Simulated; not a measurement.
Computed results, one entry a study. Some values are withheld and marked by numbers in brackets.

```
! title: The (100) face of wurtzite ZnO (20-atom slab): surface electronic structure
! method: DFT, PBEsol, plane-wave PAW, scalar-relativistic; PAW set soft_1
! program: unnamed code
! settings of one run: cutoff 420 eV, 8×6×1 k-mesh, Fermi-Dirac occupations, smearing width 0.02 eV, photon energies (21.2, 40.8, 1486.7, 8047.8) eV, gaussian fwhm 0.2 eV, lorentzian fwhm at zero 0.1 eV, sample temperature 77 K, light unpolarised, analyser angle 90 deg from the beam (unpolarised) or the polarisation (linear), emission gaussian fwhm 0.3 eV, emission angle 45 deg from the normal, DOS method Gaussian, spectral half width 0.05 eV, supercell matrix ([1, 0, 0], [0, 1, 0], [0, 0, 1]), primitive lattice ([3.249308, 0.0, 0.0], [0.0, 5.205709, 0.0], [0.0, 0.0, 26.193928]) Å, paw, PAW set soft 1
! cost: 2 runs, 1.8 min in all on 4 threads of Intel Xeon 6975P-C (Granite Rapids), shared host (the runs of this entry)
! notes: The program’s warnings: xc potential rough in thin density. The affinity uses the Kohn–Sham gap, which is too small, so the true affinity is lower and the true ionisation potential usually higher.
! ionisation potential: [1]
! electron affinity (Kohn–Sham): 5.01 eV
! Zn 3d centre of the filled part above −10 eV, from the plotted curve, middle: -4.76 eV
! Zn 3d centre of the filled part above −10 eV, from the plotted curve, layer 3: -4.89 eV
! Zn 3d centre of the filled part above −10 eV, from the plotted curve, layer 1: -5.25 eV
CELL_PARAMETERS angstrom
3.24931 0.00000 0.00000
0.00000 5.20571 0.00000
0.00000 0.00000 26.19393
ATOMIC_POSITIONS crystal
Zn 0.25000 0.95793 0.71768
O 0.25000 0.60972 0.73044
Zn 0.75000 0.49607 0.69945
O 0.75000 0.11741 0.69558
O 0.75000 0.61670 0.62467
Zn 0.75000 0.99329 0.62245
Zn 0.25000 0.50000 0.58952
O 0.25000 0.12099 0.58952
Zn 0.25000 0.00000 0.51790
O 0.25000 0.62099 0.51790
Zn 0.75000 0.50000 0.48210
O 0.75000 0.12099 0.48210
Zn 0.75000 0.00000 0.41048
O 0.75000 0.62099 0.41048
Zn 0.25000 0.49329 0.37755
O 0.25000 0.11670 0.37533
O 0.25000 0.61741 0.30442
Zn 0.25000 0.99607 0.30055
Zn 0.75000 0.45793 0.28232
O 0.75000 0.10972 0.26956
```

Q: Give the missing entries.

[1] ionisation potential (ZnO): 5.81 eV. The valence top of the (100) face of wurtzite ZnO (20-atom slab) lies 5.81 eV below the vacuum and the lowest empty level 5.01 eV.

[Logs are printed without paths, hosts, clocks, repeated set-up lines and the standing remarks that a program may print on its own settings, such as how far it seeks lower states.]

[Hosts, paths, dates, database ids (printed as entryN), source tags and the programs' standing remarks are cut or masked in the printed files.]

[Maps of the electrostatic potential energy from the program leave out the sawtooth potential of an applied field or a dipole correction, so their vacuum need not be flat; work functions include it.]
